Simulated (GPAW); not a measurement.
A computed N K-edge spectrum of one site in a crystal of N and Ru, with its zero at a photon energy of about 394.7 eV (raw 402.4 eV, less 7.8 eV of added terms; LDA puts this hole about 4 eV below PBE, itself good to a few eV). Method: GPAW, LDA, excited-electron core hole (neutral cell) in a small cell, dipole transitions, broadening that rises with energy.

Energy from the lowest empty level; intensity scaled to a mean of 1 over the first 20 eV:

| E (eV) | intensity |
| --- | --- |
| -2.00 | 0.00 |
| -1.25 | 0.00 |
| -0.50 | 0.21 |
| 0.25 | 1.31 |
| 1.00 | 2.72 |
| 1.75 | 3.60 |
| 2.50 | 2.51 |
| 3.25 | 1.45 |
| 4.00 | 0.98 |
| 4.75 | 0.30 |
| 5.50 | 0.27 |
| 6.25 | 0.39 |
| 7.00 | 0.46 |
| 7.75 | 0.67 |
| 8.50 | 1.21 |
| 9.25 | 1.42 |
| 10.00 | 1.03 |
| 10.75 | 0.84 |
| 11.50 | 0.99 |
| 12.25 | 1.13 |
| 13.00 | 1.05 |
| 13.75 | 0.92 |
| 14.50 | 0.83 |
| 15.25 | 0.67 |
| 16.00 | 0.44 |
| 16.75 | 0.30 |
| 17.50 | 0.27 |
| 18.25 | 0.31 |
| 19.00 | 0.37 |
| 19.75 | 0.47 |
| 20.50 | 0.60 |
| 21.25 | 0.75 |
| 22.00 | 0.87 |
| 22.75 | 0.91 |
| 23.50 | 0.88 |
| 24.25 | 0.83 |
| 25.00 | 0.81 |
| 25.75 | 0.79 |
| 26.50 | 0.75 |
| 27.25 | 0.68 |
| 28.00 | 0.59 |
| 28.75 | 0.54 |
| 29.50 | 0.54 |
| 30.25 | 0.58 |
| 31.00 | 0.63 |
| 31.75 | 0.69 |

**Question.** Which coordination does this site have?

A K edge sees empty p states; the first features are N p mixed into the empty d states of the Ru neighbours, and the broad ones above probably into the cations' higher empty bands. It is atom 2 of RuN (F-43m), with 4 Ru at 1.98 Å (tetrahedral, site symmetry -43m). Its main maxima below 24 eV lie at 1.7 eV (3.60), 9.1 eV (1.45), 12.3 eV (1.13) and 22.7 eV (0.91). A near-edge spectrum doesn't fix the structure by itself; it is matched against candidates. The holes are only 5.6 Å apart, so the shape is probably not converged with cell size; no larger cell was run here. The mesh is coarse (0.30 Å⁻¹ between points), so small maxima may be mesh ripples. The structure is a computed Materials Project entry and may be a hypothetical form.

Measured cost of the runs behind these results (GPAW, LDA, RuN, cutoff 500 eV), all on 2 MPI ranks of Arm Neoverse V2, shared host:

| run | atoms | k-mesh | spectrum's k-mesh | empty bands | core hole | wall time |
| --- | --- | --- | --- | --- | --- | --- |
| SCF | 2 | 9×9×9 | – | – | – | 5.8 s |
| core-level spectrum | 12 | 3×4×4 | 4×5×5 | 118 | XCH | 6.5 min |

[Hosts, paths, dates, database ids (printed as entryN), source tags and the programs' standing remarks are cut or masked in the printed files.]

[Lists of maxima count a maximum above −3 eV only where it reaches 4 % of the highest in the window and stands out from its surroundings by 2 % of it (1.5 % where it reaches 55 %); shoulders and weaker maxima are passed over, and of the rest the first, up to two pre-edge ones and the few strongest are named.]
